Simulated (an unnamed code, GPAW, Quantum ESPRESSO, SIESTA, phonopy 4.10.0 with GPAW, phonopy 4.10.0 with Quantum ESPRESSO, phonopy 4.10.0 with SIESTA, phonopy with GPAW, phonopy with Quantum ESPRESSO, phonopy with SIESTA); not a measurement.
# MgO (Periclase): zone-centre modes from displaced atoms

Wanted: relaxed cell and Γ modes of MgO (Periclase), from more than one program.

Method: DFT LDA, scalar-relativistic, plane waves, JTH PAW pseudopotentials (first level), in Quantum ESPRESSO 7.5.

This is a report of a sequence of runs, with most program output left out.

The database entry behind the starting cell differs from later determinations by our own check (about 0.1 % long), so it need not match the best structure at ambient conditions.

## Step 1: The structure

It takes space group Fm-3m (No. 225, cubic). The conventional cell has a = 4.217 Å, b = 4.217 Å, c = 4.217 Å, α = 90.00°, β = 90.00°, γ = 90.00°. Nearest to Mg lie 6 O at 2.11 Å. Nearest to O lie 6 Mg at 2.11 Å. Farther neighbours and most contacts between anions are not listed.

## Step 2: A probe with smearing

A cheap run with smearing and empty bands tells whether the crystal has a gap, which sets the smearing width and the k meshes later on.

This step: DFT LDA, scalar-relativistic, plane waves, PAW; PAW set soft_1 (unnamed code).

File input.yaml:

```yaml
crystal:
  lattice:
    - [0.0, 2.1085, 2.1085]
    - [2.1085, 0.0, 2.1085]
    - [2.1085, 2.1085, 0.0]
  atoms:
    - { symbol: Mg, position: [0.0, 0.0, 0.0] }
    - { symbol: O, position: [0.5, 0.5, 0.5] }
kpoints:
  mp_grid: { grid: [8, 8, 8] }
hamiltonian:
  xc: lda
  pseudopotentials: { kind: paw, paw: { folder: soft_1 }, xc_functional: pbe }
scf:
  occupations: { method: gaussian, width: 0.1 }
output:
  forces: true
  stress: true
  eigenvalues: true
```

Launch:

```
$ dft run input.yaml --threads 4 --pin off --max-ram 9216MiB --backend cpu --events-out ev --progress --plain --runs-dir out
```

Run time: 2.2 s. Hardware: 4 threads of Intel Xeon at 2.50GHz (Skylake/Cascade Lake), shared host; peak memory 0.26 GiB; 1.7 s of CPU time.

Worked out from the results:

| Property | Result |
| --- | --- |
| pressure | -6.402 GPa |
| gap on the k-mesh | 4.628 eV |
| volume per atom | 9.374 Å³ |

A gap of 4.6 eV opens on this mesh, so the crystal is taken as an insulator; the start stands at -6.4 GPa.

## Step 3: The level's own cell, Quantum ESPRESSO LDA

A level has its own equilibrium cell, which is sought here; levels that aren't relaxed below take the first one's cell. Plane waves with JTH PAW potentials: the basis doesn't move with the atoms and converges with the cutoff.

This step: DFT LDA, scalar-relativistic, plane waves, JTH PAW pseudopotentials (Quantum ESPRESSO 7.5).

File relax.py:

```python
import os
import numpy as np
from ase.io import read, write
from ase.calculators.espresso import Espresso, EspressoProfile
from ase.constraints import FixSymmetry
from ase.optimize import BFGS
from ase.filters import FrechetCellFilter

def calculator(label):
    return Espresso(profile=EspressoProfile(command='mpirun -n 4 pw.x -nk 4', pseudo_dir=os.path.abspath('pseudo')), directory=label,
                    pseudopotentials={'Mg': 'Mg.upf', 'O': 'O.upf'}, kpts=(8, 8, 8),
                    input_data=dict(ecutwfc=68.0, ecutrho=340.0, occupations='smearing', smearing='gaussian', degauss=0.002, conv_thr=1e-10,
                                    mixing_beta=0.7, electron_maxstep=200, tprnfor=True, tstress=True))

atoms = read('POSCAR')
atoms.set_constraint(FixSymmetry(atoms, symprec=1e-3))
atoms.calc = calculator('relax')
opt = BFGS(FrechetCellFilter(atoms), trajectory='relax.traj')
if not opt.run(fmax=0.002, steps=80):
    raise RuntimeError('relaxation not converged')
print('cell', atoms.cell.cellpar().round(4), 'volume per atom', round(atoms.get_volume() / len(atoms), 4))
```

File POSCAR:

```
Mg O 
 1.0000000000000000
     0.0000000000000000    2.1084999999999998    2.1084999999999998
     2.1084999999999998    0.0000000000000000    2.1084999999999998
     2.1084999999999998    2.1084999999999998    0.0000000000000000
 Mg  O  
   1   1
Direct
  0.0000000000000000  0.0000000000000000 -0.0000000000000000
  0.5000000000000000  0.5000000000000000  0.5000000000000000
```

Launch:

```
$ python relax.py
```

The steps of the relaxation:

```csv
step,energy less that of the first step (eV),volume (Å³)
1,0.0000,18.75
2,-0.0043,18.61
3,-0.0117,18.05
4,-0.0118,18.08
```

```csv
"conventional cell, symmetrised",before,after,change
a (Å),4.217,4.166,-1.2 %
b (Å),4.217,4.166,-1.2 %
c (Å),4.217,4.166,-1.2 %
volume (Å³/atom),9.37,9.04,-3.6 %
```

Final coordinates:

```cif
data_structure
_symmetry_space_group_name_H-M 'P 1'
_symmetry_Int_Tables_number 1
_cell_length_a 2.9458
_cell_length_b 2.9458
_cell_length_c 2.9458
_cell_angle_alpha 60.000
_cell_angle_beta 60.000
_cell_angle_gamma 60.000
_cell_volume 18.08
loop_
_atom_site_label
_atom_site_type_symbol
_atom_site_fract_x
_atom_site_fract_y
_atom_site_fract_z
_atom_site_occupancy
Mg1 Mg 0.00000 0.00000 0.00000 1
O2 O 0.50000 0.50000 0.50000 1
```

Worked out from the results:

```yaml
volume_per_atom: 9.038 Å³
```

The cutoff is raised for this step, since the stress converges more slowly than the forces and a low one would shrink the cell.

## Step 4: Forces on displaced atoms, Quantum ESPRESSO LDA (own cell)

At the zone centre all cells move alike, so single atoms of the unit cell are moved, by 0.02 Å along the few directions that symmetry leaves unlike.

File forces.py:

```python
import os
import numpy as np
from ase.io import read, write
from ase.calculators.espresso import Espresso, EspressoProfile
from glob import glob

def calculator(label):
    return Espresso(profile=EspressoProfile(command='mpirun -n 4 pw.x -nk 4', pseudo_dir=os.path.abspath('pseudo')), directory=label,
                    pseudopotentials={'Mg': 'Mg.upf', 'O': 'O.upf'}, kpts=(8, 8, 8),
                    input_data=dict(ecutwfc=50.0, ecutrho=250.0, occupations='smearing', smearing='gaussian', degauss=0.002, conv_thr=1e-10,
                                    mixing_beta=0.7, electron_maxstep=200, tprnfor=True, tstress=False))

forces = []
for name in sorted(glob('POSCAR-*')):
    atoms = read(name, format='vasp')
    atoms.calc = calculator(name.replace('POSCAR', 'disp'))
    forces.append(atoms.get_forces())
    print(name, 'energy', round(atoms.get_potential_energy(), 6), 'eV  largest force', round(float(abs(forces[-1]).max()), 5), 'eV/A', flush=True)
np.save('forces.npy', np.array(forces))
```

File POSCAR:

```
Mg O 
 1.0000000000000000
     0.0000000000000000    2.0829962999999982    2.0829962999999996
     2.0829963000000005    0.0000000000000000    2.0829963000000000
     2.0829963000000005    2.0829962999999987    0.0000000000000000
 Mg  O  
   1   1
Direct
  0.0000000000000000  0.0000000000000000  0.0000000000000000
  0.5000000000000000  0.4999999999999999  0.5000000000000001
```

File displace.py:

```python
import phonopy
from phonopy.interface.calculator import read_crystal_structure, write_supercells_with_displacements

cell, info = read_crystal_structure('POSCAR', interface_mode='vasp')
ph = phonopy.Phonopy(cell, supercell_matrix=[1, 1, 1], primitive_matrix='P')
ph.generate_displacements(distance=0.02)
write_supercells_with_displacements('vasp', ph.supercell, ph.supercells_with_displacements)
ph.save('phonopy_disp.yaml')
print(len(ph.supercells_with_displacements), 'displaced supercells of', len(ph.supercell), 'atoms')
```

Launch:

```
$ python displace.py
$ python forces.py
```

The largest force component is 0.085 eV/Å. The forces are taken at 50 Ry, well under the cutoff of the relaxation, so they carry a larger basis error.

## Step 5: From forces to phonons, Quantum ESPRESSO LDA (own cell)

Forces over shifts give the constants, symmetry fills in the rest, and the drift of the forces is removed so that the acoustic modes vanish at Γ.

File phonons.py:

```python
import numpy as np
import phonopy

ph = phonopy.load('phonopy_disp.yaml', produce_fc=False, is_nac=False)
f = np.load('forces.npy')
ph.forces = f - f.mean(axis=1, keepdims=True)
ph.produce_force_constants()
ph.symmetrize_force_constants()
ph.run_qpoints([[0, 0, 0]])
print('THz', np.round(ph.qpoints.frequencies[0], 3))
ph.set_irreps([0, 0, 0], degeneracy_tolerance=0.05)
ph.show_irreps()
```

Launch:

```
$ python phonons.py
```

Numbers from this step:

- highest optical zone-centre mode (no LO-TO term): 411.8 cm⁻¹
- lowest optical zone-centre mode: 411.8 cm⁻¹

No LO-TO term; unit eigenvectors of the mass-weighted matrix. Modes at Γ, with each element's share of the kinetic energy:

```csv
mode,frequency (cm⁻¹),symmetry,Mg %,O %
1,0.0,T1u,60,40
2,0.0,T1u,60,40
3,0.0,T1u,60,40
4,411.8,T1u,40,60
5,411.8,T1u,40,60
6,411.8,T1u,40,60
```

Displacements in mode 4 (411.8 cm⁻¹), the largest set to 1:
```
Mg1  0.00  0.00 -0.66
O2   0.00  0.00  1.00
```

The lowest optical mode at Γ lies at 412 cm⁻¹.

## Step 6: Relaxing the cell, GPAW LDA

A level has its own equilibrium cell, which is sought here; levels that aren't relaxed below take the first one's cell. Plane waves don't move with the atoms and converge with the cutoff; the PAW setups add fixed atomic parts.

This step: DFT LDA, scalar-relativistic, plane waves, GPAW PAW setups (GPAW 26.7.0).

File relax.py:

```python
import os
import numpy as np
from ase.io import read, write
from gpaw import GPAW, PW, FermiDirac
from ase.constraints import FixSymmetry
from ase.optimize import BFGS
from ase.filters import FrechetCellFilter

def calculator(label):
    return GPAW(mode=PW(850), xc='LDA', kpts={'size': (8, 8, 8), 'gamma': True}, occupations=FermiDirac(0.01),
                convergence={'forces': 1e-4, 'density': 1e-7}, maxiter=200, txt=label + '.txt')

atoms = read('POSCAR')
atoms.set_constraint(FixSymmetry(atoms, symprec=1e-3))
atoms.calc = calculator('relax')
opt = BFGS(FrechetCellFilter(atoms), trajectory='relax.traj')
if not opt.run(fmax=0.002, steps=80):
    raise RuntimeError('relaxation not converged')
print('cell', atoms.cell.cellpar().round(4), 'volume per atom', round(atoms.get_volume() / len(atoms), 4))
```

POSCAR is that of step 4.

Launch:

```
$ mpirun -n 4 gpaw python relax.py
```

Little changed from the start: no atom moved by 0.005 Å and no cell edge by 0.1 %.

Numbers from this step:

* volume per atom: 9.023 Å³

Its volume is 0.2 % below that of the first level. The cutoff is raised for this step, since the stress converges more slowly than the forces and a low one would shrink the cell.

## Step 7: Displaced cells, GPAW LDA (own cell)

File forces.py:

```python
import os
import numpy as np
from ase.io import read, write
from gpaw import GPAW, PW, FermiDirac
from glob import glob
from ase.parallel import parprint, world

def calculator(label):
    return GPAW(mode=PW(650), xc='LDA', kpts={'size': (8, 8, 8), 'gamma': True}, occupations=FermiDirac(0.01),
                convergence={'forces': 1e-4, 'density': 1e-7}, maxiter=200, txt=label + '.txt')

forces = []
for name in sorted(glob('POSCAR-*')):
    atoms = read(name, format='vasp')
    atoms.calc = calculator(name.replace('POSCAR', 'disp'))
    forces.append(atoms.get_forces())
    parprint(name, 'energy', round(atoms.get_potential_energy(), 6), 'eV  largest force', round(float(abs(forces[-1]).max()), 5), 'eV/A', flush=True)
if world.rank == 0:
    np.save('forces.npy', np.array(forces))
```

File POSCAR:

```
Mg O 
 1.0000000000000000
     0.0000000000000000    2.0818788999999995    2.0818788999999991
     2.0818788999999995    0.0000000000000000    2.0818788999999995
     2.0818788999999995    2.0818788999999995    0.0000000000000000
 Mg  O  
   1   1
Direct
  0.0000000000000000  0.0000000000000000 -0.0000000000000000
  0.5000000000000000  0.5000000000000000  0.5000000000000000
```

displace.py is that of step 4.

Launch:

```
$ python displace.py
$ mpirun -n 4 gpaw python forces.py
```

Worked out from the results:

| Item | Value |
| --- | --- |
| net force left over, by displaced cell | 0, 1.00e-5 eV/Å |

The largest force component is 0.083 eV/Å. The forces are taken at 650 eV, well under the cutoff of the relaxation, so they carry a larger basis error.

## Step 8: Force constants by phonopy, GPAW LDA (own cell)

phonons.py is that of step 5.

Launch:

```
$ python phonons.py
```

Numbers from this step:

- highest optical zone-centre mode (no LO-TO term): 407.5 cm⁻¹
- lowest optical zone-centre mode: 407.5 cm⁻¹

No LO-TO term; unit eigenvectors of the mass-weighted matrix. The modes at Γ (shares of kinetic energy by element, %):

```csv
mode,frequency (cm⁻¹),symmetry,Mg %,O %
1,0.0,T1u,60,40
2,0.0,T1u,60,40
3,0.0,T1u,60,40
4,407.5,T1u,40,60
5,407.5,T1u,40,60
6,407.5,T1u,40,60
```

The highest optical mode goes from 412 cm⁻¹ in the first level to 407 cm⁻¹, in a cell 0.2 % smaller.

## Step 9: Side by side: Quantum ESPRESSO LDA JTH PAW 50 (own cell) and GPAW LDA 650 (own cell)

Both runs label their modes, so like is set beside like.

Worked out from the results:

* root-mean-square difference: 4.38 cm⁻¹
* largest difference: 4.38 cm⁻¹

Optical modes, paired by symmetry label. Frequencies side by side, by row:

```csv
q (reciprocal lattice),mode,Quantum ESPRESSO LDA JTH PAW 50 (own cell) (cm⁻¹),GPAW LDA 650 (own cell) (cm⁻¹)
0 0 0,4,411.8,407.5
0 0 0,5,411.8,407.5
0 0 0,6,411.8,407.5
```

The largest difference on the solved modes is 4.4 cm⁻¹, 1.1 % of the first level's highest frequency, on a mode that goes from 412 to 407 cm⁻¹.

## Step 10: Relaxing the cell, SIESTA LDA DZP

A level has its own equilibrium cell, which is sought here; levels that aren't relaxed below take the first one's cell. Strictly confined atomic orbitals (DZP) keep the basis small; forces then carry an error of the basis and a ripple from the real-space grid.

This step: DFT LDA, numerical atomic orbitals (DZP), PseudoDojo norm-conserving pseudopotentials converted to PSML (SIESTA 5.4.2).

File relax.py:

```python
import os
import numpy as np
from ase.io import read, write
from ase.units import Rydberg
from ase.calculators.siesta import Siesta
from ase.calculators.siesta.parameters import Species
from ase.constraints import FixSymmetry
from ase.optimize import BFGS
from ase.filters import FrechetCellFilter

def calculator(label):
    return Siesta(label='siesta', directory=label, command='mpirun -n 4 siesta < PREFIX.fdf > PREFIX.out', xc='PW92', basis_set='DZP',
                  energy_shift=0.005 * Rydberg, mesh_cutoff=800 * Rydberg, spin='non-polarized', pseudo_path=os.path.abspath('pseudo'), symlink_pseudos=True,
                  species=[Species(symbol=e, basis_set='DZP', pseudopotential=e + '.psml') for e in ['Mg', 'O']],
                  fdf_arguments={'kgrid.MonkhorstPack': ['8 0 0 0.0', '0 8 0 0.0', '0 0 8 0.0'], 'SCF.DM.Tolerance': 1e-6, 'MaxSCFIterations': 200, 'SCF.MustConverge': True,
                                 'ElectronicTemperature': '0.01 eV', 'SCF.Mixer.Weight': 0.2, 'SCF.Mixer.History': 8, 'Diag.ParallelOverK': True,
                                 'Grid.CellSampling': ['0.5 0.5 0.0', '0.5 0.0 0.5', '0.0 0.5 0.5']})

atoms = read('POSCAR')
atoms.set_constraint(FixSymmetry(atoms, symprec=1e-3))
atoms.calc = calculator('relax')
opt = BFGS(FrechetCellFilter(atoms), trajectory='relax.traj')
if not opt.run(fmax=0.002, steps=80):
    raise RuntimeError('relaxation not converged')
print('cell', atoms.cell.cellpar().round(4), 'volume per atom', round(atoms.get_volume() / len(atoms), 4))
```

File POSCAR:

```
Mg O 
 1.0000000000000000
     0.0000000000000000    2.0829962999999982    2.0829962999999996
     2.0829963000000005    0.0000000000000000    2.0829963000000000
     2.0829963000000005    2.0829962999999987    0.0000000000000000
 Mg  O  
   1   1
Direct
  0.0000000000000000  0.0000000000000000  0.0000000000000000
  0.5000000000000000  0.4999999999999999  0.5000000000000001
```

Launch:

```
$ python relax.py
```

Step by step:

```csv
step,energy less that of the first step (eV),volume (Å³)
1,0.0000,18.08
2,-0.0004,18.11
3,-0.0010,18.26
```

```csv
"conventional cell, symmetrised",before,after,change
a (Å),4.166,4.180,+0.3 %
b (Å),4.166,4.180,+0.3 %
c (Å),4.166,4.180,+0.3 %
volume (Å³/atom),9.04,9.13,+1.0 %
```

Final coordinates:

```xyz
2
Lattice="0.0000 2.0900 2.0900 2.0900 0.0000 2.0900 2.0900 2.0900 0.0000" Properties=species:S:1:pos:R:3 pbc="T T T"
Mg    0.0000    0.0000    0.0000
O     2.0900    2.0900    2.0900
```

Worked out from the results:

* volume per atom: 9.129 Å³

Its volume is 1.0 % above that of the first level.

## Step 11: Displaced cells, SIESTA LDA DZP (own cell)

File forces.py:

```python
import os
import numpy as np
from ase.io import read, write
from ase.units import Rydberg
from ase.calculators.siesta import Siesta
from ase.calculators.siesta.parameters import Species
from glob import glob

def calculator(label):
    return Siesta(label='siesta', directory=label, command='mpirun -n 4 siesta < PREFIX.fdf > PREFIX.out', xc='PW92', basis_set='DZP',
                  energy_shift=0.005 * Rydberg, mesh_cutoff=800 * Rydberg, spin='non-polarized', pseudo_path=os.path.abspath('pseudo'), symlink_pseudos=True,
                  species=[Species(symbol=e, basis_set='DZP', pseudopotential=e + '.psml') for e in ['Mg', 'O']],
                  fdf_arguments={'kgrid.MonkhorstPack': ['8 0 0 0.0', '0 8 0 0.0', '0 0 8 0.0'], 'SCF.DM.Tolerance': 1e-6, 'MaxSCFIterations': 200, 'SCF.MustConverge': True,
                                 'ElectronicTemperature': '0.01 eV', 'SCF.Mixer.Weight': 0.2, 'SCF.Mixer.History': 8, 'Diag.ParallelOverK': True,
                                 'Grid.CellSampling': ['0.5 0.5 0.0', '0.5 0.0 0.5', '0.0 0.5 0.5']})

forces = []
for name in sorted(glob('POSCAR-*')):
    atoms = read(name, format='vasp')
    atoms.calc = calculator(name.replace('POSCAR', 'disp'))
    forces.append(atoms.get_forces())
    print(name, 'energy', round(atoms.get_potential_energy(), 6), 'eV  largest force', round(float(abs(forces[-1]).max()), 5), 'eV/A', flush=True)
np.save('forces.npy', np.array(forces))
```

File POSCAR:

```
Mg O 
 1.0000000000000000
     0.0000000000000000    2.0900015999999986    2.0900015999999999
     2.0900016000000003    0.0000000000000000    2.0900016000000003
     2.0900016000000003    2.0900015999999990    0.0000000000000000
 Mg  O  
   1   1
Direct
  0.0000000000000000  0.0000000000000000  0.0000000000000000
  0.5000000000000000  0.4999999999999999  0.5000000000000001
```

displace.py is that of step 7.

Launch:

```
$ python displace.py
$ python forces.py
```

Worked out from the results:

| Quantity | Value |
| --- | --- |
| net force left over, by displaced cell | 1.00e-5, 1.80e-4 eV/Å |

The largest force component is 0.097 eV/Å.

## Step 12: Force constants by phonopy, SIESTA LDA DZP (own cell)

phonons.py is that of step 8.

Launch:

```
$ python phonons.py
```

Worked out from the results:

```
highest optical zone-centre mode (no LO-TO term) : 440.2 cm⁻¹
lowest optical zone-centre mode                  : 440.2 cm⁻¹
```

No LO-TO term; unit eigenvectors of the mass-weighted matrix. Modes at Γ, with each element's share of the kinetic energy:

```csv
mode,frequency (cm⁻¹),symmetry,Mg %,O %
1,0.0,T1u,60,40
2,0.0,T1u,60,40
3,0.0,T1u,60,40
4,440.2,T1u,40,60
5,440.2,T1u,40,60
6,440.2,T1u,40,60
```

The highest optical mode goes from 412 cm⁻¹ in the first level to 440 cm⁻¹, in a cell 1.0 % larger.

## Step 13: Side by side: Quantum ESPRESSO LDA JTH PAW 50 (own cell) and SIESTA LDA DZP (own cell)

Numbers from this step:

```
root-mean-square difference : 28.36 cm⁻¹
largest difference          : 28.36 cm⁻¹
```

Optical modes, paired by symmetry label. Frequencies side by side, by row:

```csv
q (reciprocal lattice),mode,Quantum ESPRESSO LDA JTH PAW 50 (own cell) (cm⁻¹),SIESTA LDA DZP (own cell) (cm⁻¹)
0 0 0,4,411.8,440.2
0 0 0,5,411.8,440.2
0 0 0,6,411.8,440.2
```

The largest difference on the solved modes is 28.4 cm⁻¹, 6.9 % of the first level's highest frequency, on a mode that goes from 412 to 440 cm⁻¹.

## Step 14: All levels side by side

Results are set side by side.

Optical modes at the zone centre, no LO-TO term. Levels:

```csv
level,volume (Å³/atom),highest (cm⁻¹),median (cm⁻¹),lowest optical (cm⁻¹),imaginary modes
Quantum ESPRESSO LDA JTH PAW 50 (own cell),9.038,411.8,411.8,411.8,0
GPAW LDA 650 (own cell),9.023,407.5,407.5,407.5,0
SIESTA LDA DZP (own cell),9.129,440.2,440.2,440.2,0
```

The highest mode spans 407.5 to 440.2 cm⁻¹ over the rows.

## Step 15: Results

```json
{
 "space group after relaxation": "Fm-3m",
 "highest and lowest optical mode, Quantum ESPRESSO LDA JTH PAW 50 (own cell)": "412 and 412 cm⁻¹",
 "highest and lowest optical mode, GPAW LDA 650 (own cell)": "408 and 408 cm⁻¹",
 "highest and lowest optical mode, SIESTA LDA DZP (own cell)": "440 and 440 cm⁻¹",
 "highest optical zone-centre mode (no LO-TO term) (first level)": "411.8 cm⁻¹"
}
```

With Quantum ESPRESSO LDA the optical modes of MgO (Periclase) at the zone centre lie at 412 cm⁻¹, so it is stable at Γ. Without the LO-TO term the highest polar mode is the transverse one. Each in its own relaxed cell, GPAW LDA 650 misses Quantum ESPRESSO LDA JTH PAW 50 by 1.1 %, and SIESTA LDA DZP, the farthest, misses it by 6.9 % of its highest frequency (root mean square). GPAW LDA 650 (own cell) and SIESTA LDA DZP (own cell) stand 7.9 % apart by the same measure. No row of the table has an imaginary mode at the zone centre; other wavevectors were not solved. No LO-TO term was added to the displaced-cell results, so polar modes near Γ lack their splitting. These are harmonic frequencies at zero temperature: anharmonic shifts and linewidths and thermal expansion are left out. The unnamed code's run uses PAW files made for PBE under another functional.

[Host names and launcher messages were left out of these logs when they were recorded.]

[Logs are printed without paths, hosts, clocks, repeated set-up lines and the standing remarks that a program may print on its own settings, such as how far it seeks lower states.]

[Hosts, paths, dates, database ids (printed as entryN), source tags and the programs' standing remarks are cut or masked in the printed files.]
